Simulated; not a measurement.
**F_O (0) in a 80-atom cell of Al2O3 (R-3c)**

How does the lattice of Al2O3 (R-3c) respond to F_O at charge 0, and which states lie at the filling edge? The model is a cell of 80 host atoms with 1 O taken out and 1 F put in.

Main program and level: unnamed code; plane-wave PAW DFT, PBEsol; relaxation and single points of a defect supercell.

### Step 1. The structure

The cell holds 80 atoms: 32 Al, 47 O and 1 F. Cell: a = 10.278 Å, b = 10.278 Å, c = 10.278 Å, α = 55.3°, β = 55.3°, γ = 55.3°. It derives from Al2O3 (space group R-3c). Nearest the centre at fractional (0.625, 0.278, 0.472): F49 at 0.00 Å, Al2 at 1.86 Å, Al41 at 1.86 Å, Al53 at 1.97 Å, Al54 at 1.97 Å, O16 at 2.53 Å, O80 at 2.53 Å, O58 at 2.62 Å.

Coordinates:

```xyz
80
Lattice="4.7733 2.7559 8.6752 -4.7733 2.7559 8.6752 0.0000 -5.5117 8.6752" Properties=species:S:1:pos:R:3 pbc="T T T"
Al    0.0000    0.0000    8.4317
Al    0.0000    0.0000   11.0876
Al    0.0000    0.0000    1.9253
Al    0.0000    0.0000    4.5811
O     0.9268   -1.3779    5.4220
O     1.6567    0.1137    7.5908
O    -1.6567   -0.1137    5.4220
O     0.7299    1.4916    5.4220
O    -0.7299   -1.4916    7.5908
O    -0.9268    1.3779    7.5908
Al    0.0000   -2.7559   12.7694
Al    0.0000   -2.7559   15.4252
Al    0.0000   -2.7559    6.2629
Al    0.0000   -2.7559    8.9188
O     0.9268   -4.1338    9.7597
O     1.6567   -2.6422   11.9285
O    -1.6567   -2.8696    9.7597
O     0.7299   -1.2642    9.7597
O    -0.7299   -4.2475   11.9285
O    -0.9268   -1.3779   11.9285
Al   -2.3867    1.3779   12.7694
Al   -2.3867    1.3779   15.4252
Al   -2.3867    1.3779    6.2629
Al   -2.3867    1.3779    8.9188
O    -1.4598    0.0000    9.7597
O    -0.7299    1.4916   11.9285
O    -4.0434    1.2642    9.7597
O    -1.6567    2.8696    9.7597
O    -3.1166   -0.1137   11.9285
O    -3.3135    2.7559   11.9285
Al   -2.3867   -1.3779   17.1070
Al   -2.3867   -1.3779   19.7628
Al   -2.3867   -1.3779   10.6005
Al   -2.3867   -1.3779   13.2564
O    -1.4598   -2.7559   14.0973
O    -0.7299   -1.2642   16.2661
O    -4.0434   -1.4916   14.0973
O    -1.6567    0.1137   14.0973
O    -3.1166   -2.8696   16.2661
O    -3.3135    0.0000   16.2661
Al    2.3867    1.3779   12.7694
Al    2.3867    1.3779   15.4252
Al    2.3867    1.3779    6.2629
Al    2.3867    1.3779    8.9188
O     3.3135    0.0000    9.7597
O     4.0434    1.4916   11.9285
O     0.7299    1.2642    9.7597
O     3.1166    2.8696    9.7597
F     1.6567   -0.1137   11.9285
O     1.4598    2.7559   11.9285
Al    2.3867   -1.3779   17.1070
Al    2.3867   -1.3779   19.7628
Al    2.3867   -1.3779   10.6005
Al    2.3867   -1.3779   13.2564
O     3.3135   -2.7559   14.0973
O     4.0434   -1.2642   16.2661
O     0.7299   -1.4916   14.0973
O     3.1166    0.1137   14.0973
O     1.6567   -2.8696   16.2661
O     1.4598    0.0000   16.2661
Al    0.0000    2.7559   17.1070
Al    0.0000    2.7559   19.7628
Al    0.0000    2.7559   10.6005
Al    0.0000    2.7559   13.2564
O     0.9268    1.3779   14.0973
O     1.6567    2.8696   16.2661
O    -1.6567    2.6422   14.0973
O     0.7299    4.2475   14.0973
O    -0.7299    1.2642   16.2661
O    -0.9268    4.1338   16.2661
Al    0.0000    0.0000   21.4446
Al    0.0000    0.0000   24.1004
Al    0.0000    0.0000   14.9382
Al    0.0000    0.0000   17.5940
O     0.9268   -1.3779   18.4349
O     1.6567    0.1137   20.6037
O    -1.6567   -0.1137   18.4349
O     0.7299    1.4916   18.4349
O    -0.7299   -1.4916   20.6037
O    -0.9268    1.3779   20.6037
```

The host's dielectric constants go in as inputs: (3.29, 3.29, 3.26) for the electrons alone, (9.66, 9.66, 11.75) with the ions, from a response run on this crystal (DFPT, PBEsol) at that run's own cell.

The cell's shortest repeat is 9.5 Å.

The run is spin-polarised, with the moment locked to 1 μB.

### Step 2. Relaxation, PBEsol

Random displacements of about 0.05 Å break the site symmetry at the start, so that the relaxation can reach a distorted minimum if there is one. Forces are taken at one point at (¼, ¼, ¼). The electron count is odd, so at least one spin is unpaired; this run locks the moment at 1 μB.

File q0_M1.relax/input.yaml:

```yaml
crystal:
  lattice:
    - [2.38665266, 1.37793456, 4.33762254]
    - [-2.38665266, 1.37793456, 4.33762254]
    - [0.0, -2.75586912, 4.33762254]
  atoms:
    - { symbol: Al, position: [0.6479532, 0.6479532, 0.6479532] }
    - { symbol: Al, position: [0.8520468, 0.8520468, 0.8520468] }
    - { symbol: Al, position: [0.1479532, 0.1479532, 0.1479532] }
    - { symbol: Al, position: [0.3520468, 0.3520468, 0.3520468] }
    - { symbol: O, position: [0.44416831, 0.05583169, 0.75] }
    - { symbol: O, position: [0.94416831, 0.25, 0.55583169] }
    - { symbol: O, position: [0.05583169, 0.75, 0.44416831] }
    - { symbol: O, position: [0.75, 0.44416831, 0.05583169] }
    - { symbol: O, position: [0.25, 0.55583169, 0.94416831] }
    - { symbol: O, position: [0.55583169, 0.94416831, 0.25] }
  supercell: [2, 2, 2]
  defects: [{ substitution: { at: 48, symbol: F } }]
basis:
  ecutwfc: 420
  xc_grid: 2
hamiltonian:
  xc: pbesol
  pseudopotentials: { kind: paw, paw: { folder: soft_1 }, xc_functional: pbe }
kpoints:
  mp_grid: { grid: [1, 1, 1], shift: [0.25, 0.25, 0.25] }
magnetization:
  spin_polarized: true
  initial_magnetization: 1
  spin_locking: { lock_magnetization: hard }
scf:
  occupations: { method: fixed }
  max_iter: 100
output:
  forces: true
  charged_corrections: { epsilon: [3.29, 3.29, 3.26], static_epsilon: [9.66, 9.66, 11.75] }
relax:
  f_tol: 0.02
  max_steps: 80
  random_displacement: { amplitude: 0.05, seed: 6393 }
checkpoint:
  write: "../q0_M1.relax.run"
  compress: false
  write_wavefunctions: true
  write_every: 100000
```

Command:

```sh
$ dft run input.yaml --threads 4 --pin off --max-ram 7536MiB --backend cpu --events-out ev --progress --plain --runs-dir out
```

Numbers of over 12 decimals in the logs are rounded to 6 here.

What it wrote:

```text
[... repeated set-up lines and file paths are left out, and long positions are rounded to six places ...]
Engine: dft, x86_64-unknown-linux-gnu
Pseudopotentials: kind: paw
Pseudopotential: Al, paw, valence charge 3, recommended cutoff 420 eV (normal), soft_1/Al.paw
Pseudopotential: O, paw, valence charge 6, recommended cutoff 420 eV (normal), soft_1/O.paw
Pseudopotential: F, paw, valence charge 7, recommended cutoff 420 eV (normal), soft_1/F.paw
Functional definition: PBEsol
  exchange = pbesol_x
  correlation = pbesol_c
Crystal: 80 atoms, lattice volume = 684.717 Å³
Basis set: ecut = 420 eV, 13355 PW (Γ), exchange–correlation on 144×144×144 points (8 copies of the dense FFT grid, shifted against one another)
Bands: 273, of which v1, the nominal top of the filled ones, is band 193 counted from 1 (192 counted from 0)
Symmetry: 1 space group operations
k-points: 1
Non-local potential: Al, projectors of the file, l = 0: 2, l = 1: 2, l = 2: 1
Non-local potential: O, projectors of the file, l = 0: 2, l = 1: 2, l = 2: 1
Non-local potential: F, projectors of the file, l = 0: 2, l = 1: 2, l = 2: 1
PAW form: soft (Blöchl's): semilocal exchange-correlation on the pseudo side does not see the compensation charge
PAW frozen core: Al, regenerated for the run's functional, and the local potential with it (the file was generated under x = pbe(κ = 0.804, μ = 0.219515), c = pbe(β = 0.066725))
PAW frozen core: O, regenerated for the run's functional, and the local potential with it (the file was generated under x = pbe(κ = 0.804, μ = 0.219515), c = pbe(β = 0.066725))
PAW frozen core: F, regenerated for the run's functional, and the local potential with it (the file was generated under x = pbe(κ = 0.804, μ = 0.219515), c = pbe(β = 0.066725))
PAW one-centre angular grid: Al, 110 points (default); XC on 64 Gauss nodes
PAW one-centre angular grid: O, 110 points (default); XC on 64 Gauss nodes
PAW one-centre angular grid: F, 110 points (default); XC on 64 Gauss nodes
Initial density: superposition of atomic densities (chi_scale 0.1, normalization cell, long waves kept (reshape's long-wave potential 0.27 eV rms))
Starting moments: Σ|m| = 1 μB on 80 of 80 sites
Initial wavefunctions: pseudopotential atomic-orbital guess
Functional: x = pbesol(κ = 0.804, μ = 0.123457), c = pbesol(β = 0.046)
SCF iter   1: F=—  HF=-44096.847494 eV  |F-HF|=—  |Δ(HF+E_count)|=         —  Δρ=6.34e-2 (↑6.29e-2 ↓6.34e-2)  dr2=1.13e2  dr2_m=2.32e-3  M=1.000 μB ∫|m|=1.000 μB  β_m=0.30  ethr=3.10e-3  ⟨swp⟩=5.0  Hψ=1650  notcnv=0  defer=150
preconditioner: auto → Resta (q_TF=auto, 2.479 Å⁻¹)  ε∞=3.3  [insulator: Δε(μ)=1.416 eV  Ē_g=18.384 eV  n_scr=174 (ndim 8)  ℏωp=27.8 eV  f_vac=0.000  ε∞_Penn≈3.3]
spin=Collinear: Resta preconditioning applied to the charge; magnetization (m = ρ↑ − ρ↓) channel mixes plain (no charge-response kernel on spin).
SCF iter   2: F=—  HF=-44072.338357 eV  |F-HF|=—  |Δ(HF+E_count)|=    2.45e1  Δρ=2.94e-2 (↑2.90e-2 ↓2.94e-2)  dr2=2.80e1  dr2_m=1.60e-3  M=1.000 μB ∫|m|=1.015 μB  β_m=0.43  ethr=3.10e-3  ⟨swp⟩=3.5  Hψ=974  notcnv=0  defer=156
SCF iter   3: F=—  HF=-44064.642668 eV  |F-HF|=—  |Δ(HF+E_count)|=    7.70e0  Δρ=1.31e-2 (↑1.29e-2 ↓1.31e-2)  dr2=2.80e0  dr2_m=3.87e-3  M=1.000 μB ∫|m|=1.013 μB  β_m=0.62  ethr=3.10e-3  ⟨swp⟩=3.0  Hψ=861  notcnv=0  defer=156
SCF iter   4: F=—  HF=-44064.025037 eV  |F-HF|=—  |Δ(HF+E_count)|=   6.18e-1  Δρ=4.70e-3 (↑4.70e-3 ↓4.45e-3)  dr2=3.38e-1  dr2_m=2.35e-3  M=1.000 μB ∫|m|=1.025 μB  β_m=0.57  ethr=7.27e-4  ⟨swp⟩=3.5  Hψ=870  notcnv=0  defer=157
SCF iter   5: F=—  HF=-44063.958516 eV  |F-HF|=—  |Δ(HF+E_count)|=   6.65e-2  Δρ=8.70e-4 (↑8.70e-4 ↓8.27e-4)  dr2=1.66e-2  dr2_m=4.08e-4  M=1.000 μB ∫|m|=1.030 μB  β_m=0.72  ethr=8.77e-5  ⟨swp⟩=2.5  Hψ=869  notcnv=0  defer=157
SCF iter   6: F=—  HF=-44063.962830 eV  |F-HF|=—  |Δ(HF+E_count)|=   4.31e-3  Δρ=2.83e-4 (↑2.83e-4 ↓2.33e-4)  dr2=1.06e-3  dr2_m=1.46e-5  M=1.000 μB ∫|m|=1.033 μB  β_m=0.84  ethr=4.31e-6  ⟨swp⟩=3.5  Hψ=873  notcnv=0  defer=157
SCF iter   7: F=—  HF=-44063.963676 eV  |F-HF|=—  |Δ(HF+E_count)|=   8.46e-4  Δρ=1.16e-4 (↑1.14e-4 ↓1.16e-4)  dr2=2.75e-4  dr2_m=5.68e-7  M=1.000 μB ∫|m|=1.033 μB  β_m=0.75  ethr=2.76e-7  ⟨swp⟩=2.0  Hψ=860  notcnv=0  defer=157
SCF iter   8: F=—  HF=-44063.963649 eV  |F-HF|=—  |Δ(HF+E_count)|=   2.75e-5  Δρ=3.42e-5 (↑3.35e-5 ↓3.42e-5)  dr2=2.50e-5  dr2_m=2.08e-7  M=1.000 μB ∫|m|=1.033 μB  β_m=0.79  ethr=7.15e-8  ⟨swp⟩=2.0  Hψ=771  notcnv=0  defer=157
SCF iter   9: F=-44063.963653 eV  HF=-44063.963653 eV  |F-HF|=1.78e-7  |Δ(HF+E_count)|=   3.76e-6  Δρ=7.14e-6 (↑7.05e-6 ↓7.14e-6)  dr2=1.35e-6  dr2_m=1.60e-8  M=1.000 μB ∫|m|=1.033 μB  ethr=2.60e-9  ⟨swp⟩=3.5  Hψ=1272  notcnv=0
SCF 1 converged in 9 iterations: F = -44063.963653 eV  dr2 = 1.35e-6
  greatest PAW one-centre occupation: 0.945 electrons in one spin orbital (limit 2), on the F atom at site 48 (counted from 0), in its partial waves of l = 0
relax step   1: F+E_penalty+E_count = -44063.96365252 eV  Δ(F+E_penalty+E_count) = +0.000e0 eV  max|allowed force component| = 2.408e0 eV/Å  Δτ_max = 0.0000 Å  (9 SCF iters, dr2 threshold 1.00e-5 eV, accepted)
[... the SCF cycles and remarks between the steps are left out from here to the last step ...]
relax step   2: F+E_penalty+E_count = -44065.43178404 eV  Δ(F+E_penalty+E_count) = -1.468e0 eV  max|allowed force component| = 1.312e0 eV/Å  Δτ_max = 0.0516 Å  (5 SCF iters, dr2 threshold 1.00e-4 eV, accepted)
relax step   3: F+E_penalty+E_count = -44066.46326317 eV  Δ(F+E_penalty+E_count) = -1.031e0 eV  max|allowed force component| = 2.382e-1 eV/Å  Δτ_max = 0.1551 Å  (7 SCF iters, dr2 threshold 1.00e-4 eV, accepted)
relax step   4: F+E_penalty+E_count = -44066.47717536 eV  Δ(F+E_penalty+E_count) = -1.391e-2 eV  max|allowed force component| = 4.571e-2 eV/Å  Δτ_max = 0.0427 Å  (5 SCF iters, dr2 threshold 3.55e-6 eV, accepted)
SCF iter   1: F=—  HF=-44066.477483 eV  |F-HF|=—  |Δ(HF+E_count)|=         —  Δρ=1.21e-4 (↑1.18e-4 ↓1.21e-4)  dr2=2.76e-4  dr2_m=1.22e-6  M=1.000 μB ∫|m|=1.021 μB  β_m=0.30  ethr=8.06e-7  ⟨swp⟩=5.0  Hψ=1073  notcnv=0  defer=157
SCF iter   2: F=—  HF=-44066.477432 eV  |F-HF|=—  |Δ(HF+E_count)|=   5.07e-5  Δρ=8.46e-5 (↑8.22e-5 ↓8.46e-5)  dr2=1.29e-4  dr2_m=6.87e-7  M=1.000 μB ∫|m|=1.021 μB  β_m=0.61  ethr=7.18e-8  ⟨swp⟩=2.0  Hψ=566  notcnv=0  defer=151
SCF iter   3: F=—  HF=-44066.477395 eV  |F-HF|=—  |Δ(HF+E_count)|=   3.72e-5  Δρ=1.56e-5 (↑1.50e-5 ↓1.56e-5)  dr2=4.53e-6  dr2_m=2.98e-8  M=1.000 μB ∫|m|=1.021 μB  β_m=0.60  ethr=3.35e-8  ⟨swp⟩=2.0  Hψ=778  notcnv=0  defer=148
SCF iter   4: F=—  HF=-44066.477863 eV  |F-HF|=—  |Δ(HF+E_count)|=   4.68e-4  Δρ=5.32e-6 (↑5.30e-6 ↓5.32e-6)  dr2=4.70e-7  dr2_m=6.72e-9  M=1.000 μB ∫|m|=1.021 μB  β_m=0.75  ethr=1.18e-9  ⟨swp⟩=2.0  Hψ=783  notcnv=0  defer=148
SCF iter   5: F=-44066.477863 eV  HF=-44066.477863 eV  |F-HF|=1.56e-8  |Δ(HF+E_count)|=   3.97e-8  Δρ=1.30e-6 (↑1.30e-6 ↓1.14e-6)  dr2=2.73e-8  dr2_m=2.65e-10  M=1.000 μB ∫|m|=1.021 μB  ethr=2.60e-11  ⟨swp⟩=3.5  Hψ=1469  notcnv=0
SCF 5 converged in 5 iterations: F = -44066.477863 eV  dr2 = 2.73e-8
relax step   5: F+E_penalty+E_count = -44066.47786327 eV  Δ(F+E_penalty+E_count) = -6.879e-4 eV  max|allowed force component| = 3.524e-3 eV/Å  Δτ_max = 0.0066 Å  (5 SCF iters, accepted)
NSCF: frozen V_eff on 1 k-points
the band table was solved once a step of the walk had ended and its energy, with any forces and stress, was formed, with the checks that follow a solve (2821 applications of the Hamiltonian). They found nothing against the state; [...]
SCF converged after 5 iterations
Magnetization: 1.0000 μB (193.0000 up, 192.0000 down)
Absolute magnetization: 1.0208 μB (∫|ρ↑−ρ↓|, with the PAW one-centre terms)
Spin contamination: 0.0001 ħ² per cell (⟨S²⟩ above its minimum at these occupations)
Per-site moments (μB) at R_I (Å): [(0.00381633, 0.761673), (0.00693192, 0.759543), (0.00361141, 0.766002), [... 77 left out ...]
Free energy (F): -44066.477863 eV
Harris-Foulkes:  -44066.477863 eV  (|F-HF|=1.56e-8)
Internal energy: -44066.477863 eV  (E = F + TS)
E sigma→0 (E₀):  -44066.477863 eV
Fermi energy:    13.657385 (↑ 13.657385, ↓ 7.457272) eV
--- Per-component energies (eV) ---
  E_band       = 434.640276
  E_kinetic    = 9128.521079
  E_local      = -15932.184270  (includes V_loc(G=0)·N_el)
  E_nonlocal   = 2863.035041
  E_hartree    = 6027.790470
  E_xc         = -4688.444893
  E_vxc        = -5425.808155  (∫ρ·V_xc dr)
  E_paw        = -22219.473173  (= ΣΔE_a)
  E_vpaw       = -2254.545940  (= ΣTr[D̂ρ^β])
  E_aug_tail   = 0.037883  (compensation charges beyond the density's cutoff)
  E_ewald      = -19248.073425
  E_core_change = 2.313425  (= ΣΔE_core)
  E_smearing   = -0.000000  (= −TS)
  E_closure    = 0.000000  (closes the sum)
  Σ components = -44066.477863   (vs F -44066.477863, Δ=0.00e0)
--- Forces (eV/Å), atoms counted from 1 ---
  atom   1  Al     0.00021635     0.00080489     0.00076342
  atom   2  Al     0.00067961     0.00152948    -0.00000159
  [... 13 atoms left out ...]
  atom  16  O     -0.00006769     0.00066464    -0.00040608
  [... 1 atom left out ...]
  atom  18  O      0.00023371    -0.00068649     0.00008551
  [... 22 atoms left out ...]
  atom  41  Al    -0.00092373     0.00189887     0.00014876
  [... 3 atoms left out ...]
  atom  45  O      0.00059792    -0.00036492     0.00051861
  [... 3 atoms left out ...]
  atom  49  F     -0.00109472    -0.00352426    -0.00073231
  [... 3 atoms left out ...]
  atom  53  Al    -0.00051125    -0.00055997    -0.00213630
  atom  54  Al     0.00013075     0.00083107     0.00130743
  [... 3 atoms left out ...]
  atom  58  O      0.00144595    -0.00056461     0.00120094
  [... 21 atoms left out ...]
  atom  80  O     -0.00054149     0.00034392    -0.00000625
  max |Σ_I F_I| component: 4.44e-5 eV/Å
--- Band table (eV) ---
  k-point 0 ↑: bands = ["-16.4165", "-11.5085", "-11.0042", "-10.6155", [... 265 left out ...] "20.4807", "20.5257", "20.6287", "20.6440"]
  k-point 0 ↓: bands = ["-16.3921", "-11.4932", "-10.9890", "-10.6008", [... 265 left out ...] "20.5174", "20.5619", "20.6635", "20.6817"]
--- Relaxed structure (5 steps of the walk, 5 accepted, 0 SCFs on fresh bases) ---
  F+E_penalty+E_count = -44066.47786327 eV   max|allowed force component| = 3.524e-3 eV/Å
  atoms:
    - { symbol: Al, position: [0.322856, 0.322903, 0.323099] }
    - { symbol: Al, position: [0.411826, 0.436122, 0.422245] }
    [... 13 atoms left out ...]
    - { symbol: O, position: [0.475676, 0.126926, 0.772549] }
    [... 1 atom left out ...]
    - { symbol: O, position: [0.376786, 0.223298, 0.528205] }
    [... 22 atoms left out ...]
    - { symbol: Al, position: [0.838100, 0.328892, 0.315039] }
    [... 3 atoms left out ...]
    - { symbol: O, position: [0.719634, 0.031700, 0.377846] }
    [... 3 atoms left out ...]
    - { symbol: F, position: [0.625010, 0.291701, 0.459395] }
    [... 3 atoms left out ...]
    - { symbol: Al, position: [0.569690, 0.062912, 0.581607] }
    - { symbol: Al, position: [0.680255, 0.169528, 0.688252] }
    [... 3 atoms left out ...]
    - { symbol: O, position: [0.873145, 0.222940, 0.527852] }
    [... 21 atoms left out ...]
    - { symbol: O, position: [0.774271, 0.978591, 0.624229] }
```

Wall time 2.1 min (4 threads of Intel Xeon Platinum 8175M at 2.50GHz (Skylake/Cascade Lake), shared host); peak memory 2.3 GiB; 7.6 min of CPU time.

Step by step:

| step | energy less that of the first step (eV) | largest force component (eV/Å) |
| --- | --- | --- |
| 1 | 0.0000 | 2.4079 |
| 2 | -1.4681 | 1.3121 |
| 3 | -2.4996 | 0.2382 |
| 4 | -2.5135 | 0.0457 |
| 5 | -2.5142 | 0.0035 |

The atoms that moved most (Å, from the sites as typed, ahead of the random displacement, the mean shift of all atoms taken out):

```csv
atom,dx,dy,dz,length
Al2,-0.115,0.014,-0.078,0.139
Al41,0.045,0.106,0.078,0.139
F49,-0.064,0.112,0.000,0.129
Al54,0.053,-0.069,0.077,0.116
Al53,0.034,-0.080,-0.077,0.116
O16,0.009,0.049,-0.008,0.051
O80,-0.047,0.016,0.008,0.051
O55,0.024,-0.038,0.019,0.049
```

The largest force component ends at 0.0035 eV/Å, within the tolerance of 0.02 eV/Å. The energy fell by 2.51 eV, counted from the randomly displaced start.

Neighbours of F49 at the end:

```csv
atom,distance (Å)
Al41,1.938
Al2,1.939
Al53,2.186
Al54,2.187
O80,2.592
O16,2.593
O58,2.631
O18,2.632
O65,2.653
O47,2.653
```

(Part 1 of 2 ends here.)

[Logs are printed without paths, hosts, clocks, repeated set-up lines and the standing remarks that a program may print on its own settings, such as how far it seeks lower states.]

[Hosts, paths, dates, database ids (printed as entryN), source tags and the programs' standing remarks are cut or masked in the printed files.]

[A defect's name tells the site on which it was built; relaxed atoms can leave that site.]

[For some hosts the program warned that the k-mesh of the response run may be too coarse for force constants and the static dielectric constant; such warnings are not shown here.]
